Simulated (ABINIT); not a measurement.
# RbHO (P2_1/m): a self-consistent loop beyond G0W0, cycle by cycle, part 3 of 3

Aim: iterate the self-energy on RbHO (P2_1/m) and follow the gap from cycle to cycle.

ABINIT 10.8.3; LDA and many-body steps on it, plane waves. Known limits of the many-body steps: not at the basis limit; no spin-orbit coupling; coarse k mesh.

So far. Step 10 (evGW, cycle 1): Against G0W0 in ABINIT (2×2×2 mesh, 82 bands, screening to 106.1 eV, Godby-Needs plasmon pole), the gap moves by +1.012 eV. Step 13 (evGW, cycle 2): Against the cycle before, the gap moves by +0.087 eV.

## (14) Screening, 2×2×2 mesh, 82 bands, screening to 106.1 eV

This step: RPA screening on LDA, plane waves, norm-conserving pseudopotentials.

run.abi

```
acell 3*1.0 Angstrom
rprim 
  4.172359117500 0.000000000000 0.000000000000
  0.000000000000 4.156202050000 0.000000000000
  -1.455681873500 0.000000000000 5.771725941300
ntypat 3
znucl 37 1 8
natom 6
typat 1 1 2 2 3 3
xred 
  0.173336760000 0.250000000000 0.288281310000
  0.826663240000 0.750000000000 0.711718690000
  0.477848900000 0.250000000000 0.922349690000
  0.522151100000 0.750000000000 0.077650310000
  0.329041530000 0.250000000000 0.769892590000
  0.670958470000 0.750000000000 0.230107410000
pp_dirpath "pseudos"
pseudos "Rb.upf, H.upf, O.upf"
ecut 36
ngkpt 2 2 2
nshiftk 1
shiftk 0 0 0
kptopt 1
chksymbreak 0
istwfk *1
occopt 1
irdwfk 1
optdriver 3
nband 82
ecuteps 3.9
inclvkb 2
awtr 1
symchi 1
gwcalctyp 10
mbpt_sciss 3.978 eV
nqptdm 1
qptdm 
  0 0 0
indata_prefix "in"
outdata_prefix "out"
tmpdata_prefix "tmp"
```

The run is started by

```console
$ OMP_NUM_THREADS=1 mpirun -n 4 abinit run.abi > log
```

Numbers of over 12 decimals in the logs are rounded to 6 here.

Output:

```text
.Version 10.8.3 of ABINIT. v10.8.2 released Aug 2026.

 Symmetries : space group P2_1/m (# 11); Bravais mP (primitive monocl.)
[... echo of the input left out ...]
== DATASET  1 ==================================================================
-   mpi_nproc: 4, omp_nthreads: 1 (-1 if OMP is not activated)

--- !DatasetInfo
iteration_state: {dtset: 1, }
dimensions: {natom: 6, nkpt: 8, mband: 82, nsppol: 1, nspinor: 1, nspden: 1, mpw: 7000, }
cutoff_energies: {ecut:  36.0, pawecutdg:  -1.0, }
[...]
[... chi0 elements left out ...]
 For q-point:  0.000010 0.000020 0.000030
  dielectric constant =   2.1068
  dielectric constant without local fields =   2.3277

  Average fulfillment of the sum rule on Im[epsilon] for q-point    1 :     66.08  [%]
[... wings left out ...]
== END DATASET(S) ==============================================================
================================================================================

 -outvars: echo values of variables after computation  --------
           etotal      0.0000000000E+00
            nband          82
             nkpt           8
          spgroup          11
 [... the other variables as echoed above ...]

 Calculation completed.
```

The job ended after 13 s (4 MPI ranks of Arm Neoverse V1, shared host; peak memory 1 GiB; 53 s of CPU time).

This step gave:

```yaml
eps_infinity_with_local_fields_on_this_mesh_along_the_program_s_q_direction: 2.107
the_same_without_local_fields: 2.328
plasma_frequency: 21.00 eV
plane_waves_in_the_screening_matrix: 255
```

This screening uses the functional's bands under a rigid shift, the mean opening of the cycle before.

## (15) Screening, 2×2×2 mesh, 82 bands, screening to 106.1 eV

This step: RPA screening on LDA from quasiparticle energies, plane waves, norm-conserving pseudopotentials.

Changes to run.abi since step 14:

```diff
@@ -33,7 +33,13 @@
 symchi 1
+irdqps 1
 gwcalctyp 10
-mbpt_sciss 3.978 eV
-nqptdm 1
+nqptdm 7
 qptdm 
-  0 0 0
+  0.5000000000 0.0000000000 0.0000000000
+  0.0000000000 0.5000000000 0.0000000000
+  0.5000000000 0.5000000000 0.0000000000
+  0.0000000000 0.0000000000 0.5000000000
+  0.5000000000 0.0000000000 0.5000000000
+  0.0000000000 0.5000000000 0.5000000000
+  0.5000000000 0.5000000000 0.5000000000
 indata_prefix "in"
```

mrgscr.stdin

```
2
merged
q0_SCR
out_SCR
1
```

The run is started by

```console
$ OMP_NUM_THREADS=1 mpirun -n 4 abinit run.abi > log; mrgscr < mrgscr.stdin
```

Output:

```text
.Version 10.8.3 of ABINIT. v10.8.2 released Aug 2026.

 Symmetries : space group P2_1/m (# 11); Bravais mP (primitive monocl.)
[... echo of the input left out ...]
== DATASET  1 ==================================================================
-   mpi_nproc: 4, omp_nthreads: 1 (-1 if OMP is not activated)

--- !DatasetInfo
iteration_state: {dtset: 1, }
dimensions: {natom: 6, nkpt: 8, mband: 82, nsppol: 1, nspinor: 1, nspden: 1, mpw: 7000, }
cutoff_energies: {ecut:  36.0, pawecutdg:  -1.0, }
[...]
q-point number  1        q = ( 0.500000, 0.000000, 0.000000) [r.l.u.]
--------------------------------------------------------------------------------
[... chi0 elements left out ...]
  Average fulfillment of the sum rule on Im[epsilon] for q-point    2 :     71.61  [%]

--------------------------------------------------------------------------------
  q-point number  2        q = ( 0.000000, 0.500000, 0.000000) [r.l.u.]
--------------------------------------------------------------------------------
[... chi0 elements left out ...]
  Average fulfillment of the sum rule on Im[epsilon] for q-point    3 :     71.38  [%]

 [... 5 further q-points ...]
```

Wall time 11 s (4 MPI ranks); peak memory 0.89 GiB; 44 s of CPU time.

Numbers from this step:

- plasma frequency: 21.00 eV
- plane waves in the screening matrix: 255

This screening reads the quasiparticle levels of the cycle before.

## (16) evGW, cycle 3

This step: evGW on LDA, plane waves, norm-conserving pseudopotentials.

Changes to run.abi since step 15:

```diff
@@ -27,12 +27,10 @@
 irdwfk 1
-optdriver 3
+optdriver 4
 nband 82
-ecuteps 3.9
-inclvkb 2
-awtr 1
-symchi 1
-irdqps 1
 gwcalctyp 10
-nqptdm 7
-qptdm 
+ecutsigx 36
+symsigma 1
+nkptgw 8
+kptgw 
+  0.0000000000 0.0000000000 0.0000000000
   0.5000000000 0.0000000000 0.0000000000
@@ -44,2 +42,15 @@
   0.5000000000 0.5000000000 0.5000000000
+bdgw 
+  5 22
+  5 22
+  5 22
+  5 22
+  5 22
+  5 22
+  5 22
+  5 22
+ecuteps 3.9
+irdscr 1
+ppmodel 1
+irdqps 1
 indata_prefix "in"
```

The run is started by

```console
$ OMP_NUM_THREADS=1 mpirun -n 4 abinit run.abi > log
```

Output:

```text
.Version 10.8.3 of ABINIT. v10.8.2 released Aug 2026.

 Symmetries : space group P2_1/m (# 11); Bravais mP (primitive monocl.)
[... echo of the input left out ...]
== DATASET  1 ==================================================================
-   mpi_nproc: 4, omp_nthreads: 1 (-1 if OMP is not activated)

--- !DatasetInfo
iteration_state: {dtset: 1, }
dimensions: {natom: 6, nkpt: 8, mband: 82, nsppol: 1, nspinor: 1, nspden: 1, mpw: 7000, }
cutoff_energies: {ecut:  36.0, pawecutdg:  -1.0, }
[...]
.  kptgw no:  3; Maximum DeltaE = (  -0.005  -0.001) for band index:  9
[...]
.  kptgw no:  7; Maximum DeltaE = (  -0.005  -0.001) for band index:  9
.  kptgw no:  8; Maximum DeltaE = (   0.003  -0.000) for band index:  3

== END DATASET(S) ==============================================================
================================================================================

 -outvars: echo values of variables after computation  --------
           etotal      0.0000000000E+00
            nband          82
             nkpt           8
          spgroup          11
 [... the other variables as echoed above ...]

 Calculation completed.
```

Elapsed: 89 s, on 4 MPI ranks; peak memory 1.8 GiB.

Numbers from this step:

```
quasiparticle gap on the mesh                         : 6.602 eV
gap of the density functional on the mesh             : 3.002 eV
k of the valence top                                  : 0, 0, 0.5
k of the conduction bottom                            : 0, 0, 0
least direct quasiparticle gap on the computed points : 6.675 eV
```

Against the cycle before, the gap moves by +0.011 eV.

## (17) Screening, 2×2×2 mesh, 82 bands, screening to 106.1 eV

This step: RPA screening on LDA, plane waves, norm-conserving pseudopotentials.

run.abi

```
acell 3*1.0 Angstrom
rprim 
  4.172359117500 0.000000000000 0.000000000000
  0.000000000000 4.156202050000 0.000000000000
  -1.455681873500 0.000000000000 5.771725941300
ntypat 3
znucl 37 1 8
natom 6
typat 1 1 2 2 3 3
xred 
  0.173336760000 0.250000000000 0.288281310000
  0.826663240000 0.750000000000 0.711718690000
  0.477848900000 0.250000000000 0.922349690000
  0.522151100000 0.750000000000 0.077650310000
  0.329041530000 0.250000000000 0.769892590000
  0.670958470000 0.750000000000 0.230107410000
pp_dirpath "pseudos"
pseudos "Rb.upf, H.upf, O.upf"
ecut 36
ngkpt 2 2 2
nshiftk 1
shiftk 0 0 0
kptopt 1
chksymbreak 0
istwfk *1
occopt 1
irdwfk 1
optdriver 3
nband 82
ecuteps 3.9
inclvkb 2
awtr 1
symchi 1
gwcalctyp 10
mbpt_sciss 3.988 eV
nqptdm 1
qptdm 
  0 0 0
indata_prefix "in"
outdata_prefix "out"
tmpdata_prefix "tmp"
```

Output:

```text
.Version 10.8.3 of ABINIT. v10.8.2 released Aug 2026.

 Symmetries : space group P2_1/m (# 11); Bravais mP (primitive monocl.)
[... echo of the input left out ...]
== DATASET  1 ==================================================================
-   mpi_nproc: 4, omp_nthreads: 1 (-1 if OMP is not activated)

--- !DatasetInfo
iteration_state: {dtset: 1, }
dimensions: {natom: 6, nkpt: 8, mband: 82, nsppol: 1, nspinor: 1, nspden: 1, mpw: 7000, }
cutoff_energies: {ecut:  36.0, pawecutdg:  -1.0, }
[...]
[... chi0 elements left out ...]
 For q-point:  0.000010 0.000020 0.000030
  dielectric constant =   2.1061
  dielectric constant without local fields =   2.3268

  Average fulfillment of the sum rule on Im[epsilon] for q-point    1 :     66.11  [%]
[... wings left out ...]
== END DATASET(S) ==============================================================
================================================================================

 -outvars: echo values of variables after computation  --------
           etotal      0.0000000000E+00
            nband          82
             nkpt           8
          spgroup          11
 [... the other variables as echoed above ...]

 Calculation completed.
```

Run time: 14 s. Hardware: 4 MPI ranks; peak memory 1 GiB.

This step gave:

```yaml
eps_infinity_with_local_fields_on_this_mesh_along_the_program_s_q_direction: 2.106
the_same_without_local_fields: 2.327
plasma_frequency: 21.00 eV
plane_waves_in_the_screening_matrix: 255
```

This screening uses the functional's bands under a rigid shift, the mean opening of the cycle before.

## (18) Screening, 2×2×2 mesh, 82 bands, screening to 106.1 eV

This step: RPA screening on LDA from quasiparticle energies, plane waves, norm-conserving pseudopotentials.

Changes to run.abi since step 17:

```diff
@@ -33,7 +33,13 @@
 symchi 1
+irdqps 1
 gwcalctyp 10
-mbpt_sciss 3.988 eV
-nqptdm 1
+nqptdm 7
 qptdm 
-  0 0 0
+  0.5000000000 0.0000000000 0.0000000000
+  0.0000000000 0.5000000000 0.0000000000
+  0.5000000000 0.5000000000 0.0000000000
+  0.0000000000 0.0000000000 0.5000000000
+  0.5000000000 0.0000000000 0.5000000000
+  0.0000000000 0.5000000000 0.5000000000
+  0.5000000000 0.5000000000 0.5000000000
 indata_prefix "in"
```

mrgscr.stdin is that of step 15.

The run is started by

```console
$ OMP_NUM_THREADS=1 mpirun -n 4 abinit run.abi > log; mrgscr < mrgscr.stdin
```

Output:

```text
.Version 10.8.3 of ABINIT. v10.8.2 released Aug 2026.

 Symmetries : space group P2_1/m (# 11); Bravais mP (primitive monocl.)
[... echo of the input left out ...]
== DATASET  1 ==================================================================
-   mpi_nproc: 4, omp_nthreads: 1 (-1 if OMP is not activated)

--- !DatasetInfo
iteration_state: {dtset: 1, }
dimensions: {natom: 6, nkpt: 8, mband: 82, nsppol: 1, nspinor: 1, nspden: 1, mpw: 7000, }
cutoff_energies: {ecut:  36.0, pawecutdg:  -1.0, }
[...]
q-point number  1        q = ( 0.500000, 0.000000, 0.000000) [r.l.u.]
--------------------------------------------------------------------------------
[... chi0 elements left out ...]
  Average fulfillment of the sum rule on Im[epsilon] for q-point    2 :     71.62  [%]

--------------------------------------------------------------------------------
  q-point number  2        q = ( 0.000000, 0.500000, 0.000000) [r.l.u.]
--------------------------------------------------------------------------------
[... chi0 elements left out ...]
  Average fulfillment of the sum rule on Im[epsilon] for q-point    3 :     71.40  [%]

 [... 5 further q-points ...]
```

It took 11 s on 4 MPI ranks; peak memory 0.89 GiB; 43 s of CPU time.

Numbers from this step:

```yaml
plasma_frequency: 21.00 eV
plane_waves_in_the_screening_matrix: 255
```

This screening reads the quasiparticle levels of the cycle before.

## (19) evGW, cycle 4

This step: evGW on LDA, plane waves, norm-conserving pseudopotentials.

Changes to run.abi since step 18:

```diff
@@ -27,12 +27,10 @@
 irdwfk 1
-optdriver 3
+optdriver 4
 nband 82
-ecuteps 3.9
-inclvkb 2
-awtr 1
-symchi 1
-irdqps 1
 gwcalctyp 10
-nqptdm 7
-qptdm 
+ecutsigx 36
+symsigma 1
+nkptgw 8
+kptgw 
+  0.0000000000 0.0000000000 0.0000000000
   0.5000000000 0.0000000000 0.0000000000
@@ -44,2 +42,15 @@
   0.5000000000 0.5000000000 0.5000000000
+bdgw 
+  5 22
+  5 22
+  5 22
+  5 22
+  5 22
+  5 22
+  5 22
+  5 22
+ecuteps 3.9
+irdscr 1
+ppmodel 1
+irdqps 1
 indata_prefix "in"
```

The run is started by

```console
$ OMP_NUM_THREADS=1 mpirun -n 4 abinit run.abi > log
```

Output:

```text
.Version 10.8.3 of ABINIT. v10.8.2 released Aug 2026.

 Symmetries : space group P2_1/m (# 11); Bravais mP (primitive monocl.)
[... echo of the input left out ...]
== DATASET  1 ==================================================================
-   mpi_nproc: 4, omp_nthreads: 1 (-1 if OMP is not activated)

--- !DatasetInfo
iteration_state: {dtset: 1, }
dimensions: {natom: 6, nkpt: 8, mband: 82, nsppol: 1, nspinor: 1, nspden: 1, mpw: 7000, }
cutoff_energies: {ecut:  36.0, pawecutdg:  -1.0, }
[...]
.  kptgw no:  3; Maximum DeltaE = (  -0.001  -0.001) for band index:  9
[...]
.  kptgw no:  7; Maximum DeltaE = (  -0.000   0.001) for band index:  5
.  kptgw no:  8; Maximum DeltaE = (  -0.000  -0.001) for band index:  7

== END DATASET(S) ==============================================================
================================================================================

 -outvars: echo values of variables after computation  --------
           etotal      0.0000000000E+00
            nband          82
             nkpt           8
          spgroup          11
 [... the other variables as echoed above ...]

 Calculation completed.
```

Elapsed: 88 s, on 4 MPI ranks; peak memory 1.8 GiB.

This step gave:

| Property | Result |
| --- | --- |
| quasiparticle gap on the mesh | 6.603 eV |
| gap of the density functional on the mesh | 3.002 eV |
| k of the valence top | 0, 0, 0.5 |
| k of the conduction bottom | 0, 0, 0 |
| least direct quasiparticle gap on the computed points | 6.676 eV |

Against the cycle before, the gap moves by +0.001 eV.

## (20) The runs together

Times are wall times on 4 MPI ranks of Arm Neoverse V1, shared host, good to a factor of about two. A run's time includes the screening step that it read.

| run | mesh | bands | screening cutoff (eV) | DFT gap (eV) | gap on the mesh (eV) | direct (eV) | ε∞ used | time |
| --- | --- | --- | --- | --- | --- | --- | --- | --- |
| G0W0 | 2×2×2 | 82 | 106.1 | 3.002 | 5.492 | 5.561 | 2.53 | 30 s |
| evGW0, cycle 1 | 2×2×2 | 82 | 106.1 | 3.002 | 5.960 | 6.032 | 2.53 | 1.8 min |
| evGW0, cycle 2 | 2×2×2 | 82 | 106.1 | 3.002 | 5.850 | 5.919 | 2.53 | 1.8 min |
| evGW0, cycle 3 | 2×2×2 | 82 | 106.1 | 3.002 | 5.849 | 5.919 | 2.53 | 1.8 min |
| evGW, cycle 1 | 2×2×2 | 82 | 106.1 | 3.002 | 6.504 | 6.577 | 2.16 | 1.9 min |
| evGW, cycle 2 | 2×2×2 | 82 | 106.1 | 3.002 | 6.591 | 6.665 | 2.11 | 1.9 min |
| evGW, cycle 3 | 2×2×2 | 82 | 106.1 | 3.002 | 6.602 | 6.675 | 2.11 | 1.9 min |
| evGW, cycle 4 | 2×2×2 | 82 | 106.1 | 3.002 | 6.603 | 6.676 | 2.11 | 1.9 min |

## (21) Summary of results

| Property | Result |
| --- | --- |
| G0W0 | 5.492 eV |
| evGW0, cycle 1 | 5.960 eV |
| evGW0, cycle 2 | 5.850 eV |
| evGW0, cycle 3 | 5.849 eV |
| evGW, cycle 1 | 6.504 eV |
| evGW, cycle 2 | 6.591 eV |
| evGW, cycle 3 | 6.602 eV |
| evGW, cycle 4 | 6.603 eV |
| known limits | not at the basis limit; no spin-orbit coupling; coarse k mesh |

In words: Only the bands that the input lists are updated; the others, empty or deep, keep the functional's energies or take a rigid shift. The evGW loop starts from the last levels of evGW0, so its cycles and time come on top of those. evGW0 ends at 5.85 eV, +0.36 eV from G0W0, after 3 cycles that took 4.4 min beside the first screening; the last moved the gap by 0.001 eV. evGW ends at 6.60 eV, +1.11 eV from G0W0, after 4 cycles that took 7.5 min beside the first screening; the last moved the gap by 0.001 eV. The first cycle of evGW0 takes the full correction, without the factor Z, so it overshoots the one-shot value. Bands and cutoff are finite, so the gap is not at the basis limit. The miss can reach some tenths of an eV and take either sign; the mesh is an error of its own. The 2×2×2 mesh is coarse for this cell, which bears on the long-range parts of exchange and screening. In the updated screening the q = 0 part is built from Kohn-Sham bands under a rigid shift, the other q from the quasiparticle levels. The many-body steps are scalar-relativistic: spin-orbit coupling is not in them.

[Paths, hosts, dates, memory and timing lines, banners, echoed tables and standing remarks are left out of the program output.]

[Logs are printed without paths, hosts, clocks, repeated set-up lines and the standing remarks that a program may print on its own settings, such as how far it seeks lower states.]

[Runs of the session that timed out or met a known fault of the program may be left out.]

[Hosts, paths, dates, database ids (printed as entryN), source tags and the programs' standing remarks are cut or masked in the printed files.]

[G0W0 gaps are taken among the corrected bands and points alone; a level outside them can change the order at an edge.]

[Where the unnamed code stands beside ABINIT at settings called matched, ABINIT's density can come from a denser mesh and the files from another edition; pairs whose starting gaps differed by over 0.03 eV were left out, so agreement reads better than it is.]
